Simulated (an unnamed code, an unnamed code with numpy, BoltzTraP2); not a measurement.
# NaCoO2: deformation potentials from strained cells

What does a small strain do to the gap and valleys of NaCoO2? The cell was relaxed beforehand at this level; its volume lies 13.0 % under that of the starting entry.

Main program and level: unnamed code; DFT PBEsol, scalar-relativistic, plane waves, PAW.

Report form: the programs' logs are mostly left out.

### Step 1. The starting structure

It takes space group R3m (No. 160, trigonal). The conventional cell has a = 2.873 Å, b = 2.873 Å, c = 15.774 Å, α = 90.00°, β = 90.00°, γ = 120.00°. Nearest to Na lie 6 O at 2.30 to 2.38 Å. Co has 6 O at 1.92 to 1.93 Å nearest. Nearest to O lie 3 Co at 1.93 Å and 3 Na at 2.38 Å. Nearest to O lie 3 Co at 1.92 Å and 3 Na at 2.30 Å. Farther neighbours and most contacts between anions are not listed.

Structure file:

```cif
data_structure
_symmetry_space_group_name_H-M 'P 1'
_symmetry_Int_Tables_number 1
_cell_length_a 5.5134
_cell_length_b 5.5134
_cell_length_c 5.5134
_cell_angle_alpha 30.204
_cell_angle_beta 30.204
_cell_angle_gamma 30.204
_cell_volume 37.58
loop_
_atom_site_label
_atom_site_type_symbol
_atom_site_fract_x
_atom_site_fract_y
_atom_site_fract_z
_atom_site_occupancy
Na1 Na 0.83038 0.83038 0.83038 1
Co2 Co 0.00088 0.00088 0.00088 1
O3 O 0.60549 0.60549 0.60549 1
O4 O 0.39560 0.39560 0.39560 1
```

### Step 2. Tight relaxation

The runs that follow take small differences, which need a base closer to rest than an ordinary relaxation gives.

Input file input.yaml:

```yaml
crystal:
  lattice:
    - [1.4364440261, 0.8293313451, 5.2580198891]
    - [-1.4364440261, 0.8293313451, 5.2580198891]
    - [0.0, -1.6586626903, 5.2580198891]
  atoms:
    - { symbol: Na, position: [0.8303787558, 0.8303787558, 0.8303787558] }
    - { symbol: Co, position: [0.0008842174, 0.0008842174, 0.0008842174] }
    - { symbol: O, position: [0.6054928623, 0.6054928623, 0.6054928623] }
    - { symbol: O, position: [0.3956001645, 0.3956001645, 0.3956001645] }
kpoints:
  mp_grid: { grid: [12, 12, 12] }
hamiltonian:
  xc: pbesol
scf:
  occupations: { method: fixed }
output:
  forces: true
  stress: true
  eigenvalues: true
  write_density: true
  write_potential: true
  elf: true
  volumetric_format: npy
relax:
  adjacent_minimum: "off"
  f_tol: 0.001
  max_steps: 60
  cell: { stress_tol: 0.01 }
```

Started as:

```bash
> dft run input.yaml --threads 2 --pin off --max-ram 5120MiB --backend cpu --events-out ev --progress --plain --runs-dir out
```

It took 35 s on 2 threads of Intel Xeon Platinum 8488C (Sapphire Rapids), shared host; peak memory 0.55 GiB; 68 s of CPU time.

This run has no spin polarisation, although Co can carry a moment.

Little changed from the start: no atom moved by 0.005 Å and no cell edge by 0.1 %.

This step gave:

```
free energy                         : -7690.7634 eV
pressure                            : 0.001889 GPa
energy per atom                     : -1922.6909 eV
volume per atom                     : 9.395 Å³
VBM k                               : 0.3333, -0.5, -0.5
CBM k                               : 0.1667, 0.4167, 0.4167
gap on the ground-state mesh        : 0.8308 eV
direct gap on the ground-state mesh : 0.8927 eV
```

### Step 3. Curvature at the band edges

Central differences along 13 directions give the curvature at each extremum. Two step lengths are used, which the caption names.

Input file input.yaml:

```yaml
crystal:
  lattice:
    - [1.4363629891, 0.8292845584, 5.2580791453]
    - [-1.4363629891, 0.8292845584, 5.2580791453]
    - [0.0, -1.6585691169, 5.2580791453]
  atoms:
    - { symbol: Na, position: [0.8303788645, 0.8303788645, 0.8303788645] }
    - { symbol: Co, position: [0.000879963, 0.000879963, 0.000879963] }
    - { symbol: O, position: [0.605488323, 0.605488323, 0.605488323] }
    - { symbol: O, position: [0.3956088495, 0.3956088495, 0.3956088495] }
kpoints:
  mp_grid: { grid: [12, 12, 12] }
hamiltonian:
  xc: pbesol
scf:
  occupations: { method: gaussian, width: 0.01 }
  n_extra_bands: 10
output:
  eigenvalues: true
  eigenstates:
    kpoints:
      - [0.156376136, 0.418988097, 0.418988097]
      - [0.15820497, 0.417159263, 0.418988097]
      - [0.157432014, 0.420043975, 0.416876341]
      - [0.16307093, 0.425682891, 0.425682891]
      - [0.158415935, 0.418441534, 0.41749486]
      - [0.156922698, 0.416948298, 0.420481334]
      - [0.162403251, 0.42242885, 0.423722032]
      - [0.152935382, 0.412960982, 0.414254163]
      [... 151 more points cut here ...]
checkpoint:
  read: start.run
  write: ck
  compress: false
  write_wavefunctions: false
  write_every: 100000
```

Elapsed: 8.9 s, on 2 threads; peak memory 0.54 GiB; 18 s of CPU time.

Numbers from this step:

| Quantity | Value |
| --- | --- |
| gap | 0.8247 eV |
| gap on the ground-state mesh | 0.8309 eV |
| least direct gap at the extrema | 0.9031 eV |

Principal masses from central differences at 0.008 and 0.03 1/Å; none where several bands meet, where no mass tensor could be fitted or where the gap at the point is too small for a parabola. Band extrema:

| band | point | k1 | k2 | k3 | valleys in the zone | degeneracy | E - E_VBM (eV) | direct gap there (eV) | m1 (m_e) | m2 (m_e) | m3 (m_e) | DOS mass of one valley (m_e) | conductivity mass (m_e) | non-parabolicity (1/eV) |
| --- | --- | --- | --- | --- | --- | --- | --- | --- | --- | --- | --- | --- | --- | --- |
| conduction | (0.16,0.42,0.42) | 0.1564 | 0.419 | 0.419 | 6 | 1 | 0.8247 | 0.9031 | 0.639 | 1.28 | 1.46 | 1.06 | 0.99 | - |
| valence | (0.34,0.51,0.51) | 0.3436 | -0.492 | -0.492 | 6 | 1 | 0 | 1.196 | 2.12 | 4.48 | 27.6 | 6.4 | 4.11 | - |
| valence | (0,0.26,-0.26) | 0 | 0.2625 | -0.2625 | 6 | 1 | -0.1766 | 1.45 | 2.34 | 4.4 | 6.57 | 4.08 | 3.72 | - |

The refined gap is 0.825 eV, 6 meV under the value on the ground-state mesh, which misses an extremum.

### Step 4. Strained cell: uniform, +0.5 %

Uniform scaling of the cell gives the volume potentials and the stiffness against it.

The cell differs from the one that the last finished run ended in (a 5.513 → 5.541 Å, b 5.513 → 5.541 Å, c 5.513 → 5.541 Å).

Input file input.yaml:

```yaml
crystal:
  lattice:
    - [1.4435448041, 0.8334309812, 5.284369541]
    - [-1.4435448041, 0.8334309812, 5.284369541]
    - [0.0, -1.6668619625, 5.284369541]
  atoms:
    - { symbol: Na, position: [0.8303788645, 0.8303788645, 0.8303788645] }
    - { symbol: Co, position: [0.000879963, 0.000879963, 0.000879963] }
    - { symbol: O, position: [0.605488323, 0.605488323, 0.605488323] }
    - { symbol: O, position: [0.3956088495, 0.3956088495, 0.3956088495] }
kpoints:
  mp_grid: { grid: [9, 9, 9] }
hamiltonian:
  xc: pbesol
scf:
  occupations: { method: gaussian, width: 0.01 }
  n_extra_bands: 7
output:
  forces: true
  stress: true
  eigenvalues: true
  eigenstates:
    kpoints:
      - [-0.156376136, -0.418988097, -0.418988097]
      - [-0.418988097, -0.156376136, -0.418988097]
      - [-0.418988097, -0.418988097, -0.156376136]
      - [-0.34362618, 0.491999435, 0.491999435]
      - [0.491999435, -0.34362618, 0.491999435]
      - [0.491999435, 0.491999435, -0.34362618]
  write_potential: true
  volumetric_format: npy
relax:
  adjacent_minimum: "off"
  f_tol: 0.002
  max_steps: 30
```

It took 14 s on 2 threads; peak memory 0.48 GiB; 27 s of CPU time.

Relaxation path:

| step | energy less that of the first step (eV) | largest force component (eV/Å) |
| --- | --- | --- |
| 1 | 0.0000 | 0.1360 |
| 2 | -0.0007 | 0.0696 |
| 3 | -0.0009 | 0.0029 |
| 4 | -0.0009 | 0.0030 |
| 5 | -0.0009 | 0.0015 |

The run keeps the 6 symmetry operations that it works with, so distortions that break them were not tested.

Final coordinates:

```
Na Co O
1.0
     1.44354    0.83343    5.28437
    -1.44354    0.83343    5.28437
     0.00000   -1.66686    5.28437
Na Co O
1 1 2
Direct
  0.83029 0.83029 0.83029
  0.00089 0.00089 0.00089
  0.60597 0.60597 0.60597
  0.39521 0.39521 0.39521
```

From the run's Fermi level; bands 1 to 19 are filled. Levels at the listed points:

```
     k1       k2       k3  band 17 (eV)  band 18 (eV)  band 19 (eV)  band 20 (eV)  band 21 (eV)  band 22 (eV)
-0.1564   -0.419   -0.419        -1.412       -0.9302       -0.5085        0.3735         1.376         5.278
 -0.419  -0.1564   -0.419        -1.412       -0.9302       -0.5085        0.3735         1.376         5.278
 -0.419   -0.419  -0.1564        -1.412       -0.9302       -0.5085        0.3735         1.376         5.278
-0.3436    0.492    0.492        -1.412         -1.12       -0.4238        0.7533         1.435         4.796
  0.492  -0.3436    0.492        -1.412         -1.12       -0.4238        0.7533         1.435         4.796
  0.492    0.492  -0.3436        -1.412         -1.12       -0.4238        0.7533         1.435         4.796
```

The pressure is -2.16 GPa.

From the first step to the last the energy fell by 0.001 eV, and the largest move was 0.008 Å (O3).

### Step 5. Strained cell: uniform, -0.5 %

The same strain reversed: the difference of the two runs gives the linear term.

The cell differs from the one that the last finished run ended in (a 5.541 → 5.486 Å, b 5.541 → 5.486 Å, c 5.541 → 5.486 Å).

input.yaml, as its differences from that of step 4:

```diff
@@ -2,5 +2,5 @@
   lattice:
-    - [1.4435448041, 0.8334309812, 5.284369541]
-    - [-1.4435448041, 0.8334309812, 5.284369541]
-    - [0.0, -1.6668619625, 5.284369541]
+    - [1.4291811742, 0.8251381356, 5.2317887496]
+    - [-1.4291811742, 0.8251381356, 5.2317887496]
+    - [0.0, -1.6502762713, 5.2317887496]
   atoms:
```

The job ended after 15 s (2 threads; peak memory 0.47 GiB; 28 s of CPU time).

The steps of the relaxation:

```csv
step,energy less that of the first step (eV),largest force component (eV/Å)
1,0.0000,0.1441
2,-0.0007,0.0749
3,-0.0010,0.0027
4,-0.0010,0.0028
5,-0.0010,0.0014
```

The run keeps the 6 symmetry operations that it works with, so distortions that break them were not tested.

The relaxed structure:

```xyz
4
Lattice="1.4292 0.8251 5.2318 -1.4292 0.8251 5.2318 0.0000 -1.6503 5.2318" Properties=species:S:1:pos:R:3 pbc="T T T"
Na    0.0000    0.0000   13.0344
Co    0.0000    0.0000    0.0137
O     0.0000    0.0000    9.4958
O     0.0000    0.0000    6.2156
```

From the run's Fermi level; bands 1 to 19 are filled. Levels at the listed points:

```csv
k1,k2,k3,band 17 (eV),band 18 (eV),band 19 (eV),band 20 (eV),band 21 (eV),band 22 (eV)
-0.1564,-0.419,-0.419,-1.481,-0.9505,-0.5201,0.4049,1.393,5.53
-0.419,-0.1564,-0.419,-1.481,-0.9505,-0.5201,0.4049,1.393,5.53
-0.419,-0.419,-0.1564,-1.481,-0.9505,-0.5201,0.4049,1.393,5.53
-0.3436,0.492,0.492,-1.466,-1.151,-0.448,0.7673,1.45,5.053
0.492,-0.3436,0.492,-1.466,-1.151,-0.448,0.7673,1.45,5.053
0.492,0.492,-0.3436,-1.466,-1.151,-0.448,0.7673,1.45,5.053
```

The pressure is 2.32 GPa.

From the first step to the last the energy fell by 0.001 eV, and the largest move was 0.008 Å (O3).

### Step 6. Strained cell: along x, +0.5 %

A stretch along x gives the potentials and stresses for that axis.

input.yaml, as its differences from that of step 5:

```diff
@@ -2,5 +2,5 @@
   lattice:
-    - [1.4291811742, 0.8251381356, 5.2317887496]
-    - [-1.4291811742, 0.8251381356, 5.2317887496]
-    - [0.0, -1.6502762713, 5.2317887496]
+    - [1.4435448041, 0.8292845584, 5.2580791453]
+    - [-1.4435448041, 0.8292845584, 5.2580791453]
+    - [0.0, -1.6585691169, 5.2580791453]
   atoms:
```

Elapsed: 27 s, on 2 threads; peak memory 0.56 GiB.

Hardly anything moved in the relaxation; the energy changed by under 0.2 meV an atom.

From the run's Fermi level; bands 1 to 19 are filled. Levels at the listed points:

| k1 | k2 | k3 | band 17 (eV) | band 18 (eV) | band 19 (eV) | band 20 (eV) | band 21 (eV) | band 22 (eV) |
| --- | --- | --- | --- | --- | --- | --- | --- | --- |
| -0.1564 | -0.419 | -0.419 | -1.434 | -0.9383 | -0.5146 | 0.3796 | 1.384 | 5.376 |
| -0.419 | -0.1564 | -0.419 | -1.434 | -0.9383 | -0.5146 | 0.3796 | 1.384 | 5.376 |
| -0.419 | -0.419 | -0.1564 | -1.426 | -0.9402 | -0.5086 | 0.3922 | 1.377 | 5.384 |
| -0.3436 | 0.492 | 0.492 | -1.431 | -1.129 | -0.4299 | 0.7567 | 1.443 | 4.899 |
| 0.492 | -0.3436 | 0.492 | -1.431 | -1.129 | -0.4299 | 0.7567 | 1.443 | 4.899 |
| 0.492 | 0.492 | -0.3436 | -1.421 | -1.135 | -0.4291 | 0.7653 | 1.436 | 4.903 |

### Step 7. Strained cell: along x, -0.5 %

The opposite sign, so that central differences cancel the even orders.

input.yaml, as its differences from that of step 6:

```diff
@@ -2,4 +2,4 @@
   lattice:
-    - [1.4435448041, 0.8292845584, 5.2580791453]
-    - [-1.4435448041, 0.8292845584, 5.2580791453]
+    - [1.4291811742, 0.8292845584, 5.2580791453]
+    - [-1.4291811742, 0.8292845584, 5.2580791453]
     - [0.0, -1.6585691169, 5.2580791453]
```

Elapsed: 33 s, on 2 threads; peak memory 0.56 GiB; 63 s of CPU time.

Hardly anything moved in the relaxation; the energy changed by under 0.2 meV an atom.

From the run's Fermi level; bands 1 to 19 are filled. Levels at the listed points:

```csv
k1,k2,k3,band 17 (eV),band 18 (eV),band 19 (eV),band 20 (eV),band 21 (eV),band 22 (eV)
-0.1564,-0.419,-0.419,-1.455,-0.9383,-0.5096,0.4023,1.389,5.435
-0.419,-0.1564,-0.419,-1.455,-0.9383,-0.5096,0.4023,1.389,5.435
-0.419,-0.419,-0.1564,-1.463,-0.9355,-0.5155,0.3898,1.396,5.426
-0.3436,0.492,0.492,-1.441,-1.138,-0.4377,0.7677,1.447,4.952
0.492,-0.3436,0.492,-1.441,-1.138,-0.4377,0.7677,1.447,4.952
0.492,0.492,-0.3436,-1.452,-1.131,-0.4384,0.7592,1.454,4.949
```

### Step 8. Strained cell: along z, +0.5 %

A stretch along z gives the potentials and stresses for that axis.

input.yaml, as its differences from that of step 7:

```diff
@@ -2,5 +2,5 @@
   lattice:
-    - [1.4291811742, 0.8292845584, 5.2580791453]
-    - [-1.4291811742, 0.8292845584, 5.2580791453]
-    - [0.0, -1.6585691169, 5.2580791453]
+    - [1.4363629891, 0.8292845584, 5.284369541]
+    - [-1.4363629891, 0.8292845584, 5.284369541]
+    - [0.0, -1.6585691169, 5.284369541]
   atoms:
```

The job ended after 17 s (2 threads; peak memory 0.47 GiB; 32 s of CPU time).

From the run's Fermi level; bands 1 to 19 are filled. Levels at the listed points:

```
     k1       k2       k3  band 17 (eV)  band 18 (eV)  band 19 (eV)  band 20 (eV)  band 21 (eV)  band 22 (eV)
-0.1564   -0.419   -0.419        -1.439       -0.9296       -0.5083        0.3865         1.385         5.329
 -0.419  -0.1564   -0.419        -1.439       -0.9296       -0.5083        0.3865         1.385         5.329
 -0.419   -0.419  -0.1564        -1.439       -0.9296       -0.5083        0.3865         1.385         5.329
-0.3436    0.492    0.492        -1.429        -1.125        -0.433        0.7574         1.443         4.844
  0.492  -0.3436    0.492        -1.429        -1.125        -0.433        0.7574         1.443         4.844
  0.492    0.492  -0.3436        -1.429        -1.125        -0.433        0.7574         1.443         4.844
```

### Step 9. Strained cell: along z, -0.5 %

input.yaml, as its differences from that of step 8:

```diff
@@ -2,5 +2,5 @@
   lattice:
-    - [1.4363629891, 0.8292845584, 5.284369541]
-    - [-1.4363629891, 0.8292845584, 5.284369541]
-    - [0.0, -1.6585691169, 5.284369541]
+    - [1.4363629891, 0.8292845584, 5.2317887496]
+    - [-1.4363629891, 0.8292845584, 5.2317887496]
+    - [0.0, -1.6585691169, 5.2317887496]
   atoms:
```

The job ended after 18 s (2 threads; peak memory 0.44 GiB; 34 s of CPU time).

From the run's Fermi level; bands 1 to 19 are filled. Levels at the listed points:

```csv
k1,k2,k3,band 17 (eV),band 18 (eV),band 19 (eV),band 20 (eV),band 21 (eV),band 22 (eV)
-0.1564,-0.419,-0.419,-1.453,-0.9504,-0.5194,0.3919,1.385,5.476
-0.419,-0.1564,-0.419,-1.453,-0.9504,-0.5194,0.3919,1.385,5.476
-0.419,-0.419,-0.1564,-1.453,-0.9504,-0.5194,0.3919,1.385,5.476
-0.3436,0.492,0.492,-1.447,-1.145,-0.4378,0.7637,1.443,5.003
0.492,-0.3436,0.492,-1.447,-1.145,-0.4378,0.7637,1.443,5.003
0.492,0.492,-0.3436,-1.447,-1.145,-0.4378,0.7637,1.443,5.003
```

### Step 10. Deformation potentials

Levels of different cells share no zero. Differences between bands need none; single edges are taken against a deep semicore band.

This step: DFT PBEsol, scalar-relativistic, plane waves, PAW (unnamed code with numpy post-processing).

This step gave:

- modulus for uniform scaling (Voigt): 149.3 GPa
- conduction volume potential: -2.469 eV, from the deepest semicore band
- valence volume potential: -0.615 eV, from the deepest semicore band
- longitudinal constants: 313.7, 313.7, 261.2 GPa, along x, y and z of the run's Cartesian frame, ions relaxed
- effective acoustic potentials: 2.56, 0.9 eV, electrons and holes, as the scattering model takes them: the volume part, with a shear part where a uniaxial potential or b and d were obtained; below cubic symmetry the r.m.s. over the strain directions that were run, each counted once
- bulk modulus: 146.8 GPa
- volume deformation potential of the gap: -1.854 eV, dE_gap/dlnV
- pressure coefficient of the gap: 11.9 meV/GPa

Central differences at +-0.005; hydro per unit volume strain; mean over a degenerate set; potential at the nuclei: smooth potential under a Gaussian of 0.2 Å, mean over atoms; neither reference gives absolute potentials. Deformation, by row:

| strain | band | point | kx (Å⁻¹) | ky (Å⁻¹) | kz (Å⁻¹) | dE/d(strain), from the electrostatic potential at the nuclei (eV) | the same from the deepest semicore band (eV) | lowest branch less the mean (eV) | highest branch less the mean (eV) |
| --- | --- | --- | --- | --- | --- | --- | --- | --- | --- |
| hydro | conduction | (0.16,0.42,0.42) | 0.574 | 0.332 | -0.396 | - | -2.469 | - | - |
| hydro | valence | (0.34,0.51,0.51) | 0.36 | 0.208 | -0.542 | - | -0.615 | - | - |
| xx | conduction | (0.16,0.42,0.42) | 0.574 | 0.332 | -0.396 | - | -3.417 | - | - |
| xx | conduction | (0.16,0.42,0.42) | 0 | -0.663 | -0.396 | - | -0.893 | - | - |
| xx | valence | (0.34,0.51,0.51) | 0.36 | 0.208 | -0.542 | - | -0.355 | - | - |
| xx | valence | (0.34,0.51,0.51) | 0 | -0.415 | -0.542 | - | -0.208 | - | - |
| zz | conduction | (0.16,0.42,0.42) | 0.574 | 0.332 | -0.396 | - | -2.254 | - | - |
| zz | valence | (0.34,0.51,0.51) | 0.36 | 0.208 | -0.542 | - | -1.234 | - | - |

One per cent more volume, by uniform scaling, moves the gap of 0.82 eV by -19 meV.

### Step 11. What came out

```json
{
  "modulus for uniform scaling (Voigt)": "149.3 GPa",
  "conduction volume potential": "-2.469 eV, from the deepest semicore band",
  "valence volume potential": "-0.615 eV, from the deepest semicore band",
  "longitudinal constants": "313.7, 313.7, 261.2 GPa, along x, y and z of the run's Cartesian frame, ions relaxed",
  "effective acoustic potentials": "2.56, 0.9 eV, electrons and holes, as the scattering model takes them: the volume part, with a shear part where a uniaxial potential or b and d were obtained; below cubic symmetry the r.m.s. over the strain directions that were run, each counted once",
  "bulk modulus": "146.8 GPa",
  "volume deformation potential of the gap": "-1.854 eV, dE_gap/dlnV",
  "pressure coefficient of the gap": "11.9 meV/GPa"
}
```

The gap changes by -1.85 eV per unit of uniform volume strain, and by 12 meV per GPa of hydrostatic pressure. Uniform shrinking of the cell opens the gap. Differences between bands need no reference. Shifts of a single edge depend on the reference, and the one used here is not absolute. The run has no spin, although the cell holds d or f elements that can carry moments. A valley off the symmetry points is so flat that its masses mean little at room temperature. Heavy hole masses rest on level differences of a few meV, which the changing plane-wave count disturbs at this cutoff; they can be off by a quarter. Below cubic symmetry pressure strains the axes unequally, so the pressure coefficient is built from the potentials along the axes and differs from −a/B.

[Launcher and loader lines and one remark on files are left out of these logs.]

[Logs are printed without paths, hosts, clocks, repeated set-up lines and the standing remarks that a program may print on its own settings, such as how far it seeks lower states.]

[Hosts, paths, dates, database ids (printed as entryN), source tags and the programs' standing remarks are cut or masked in the printed files.]
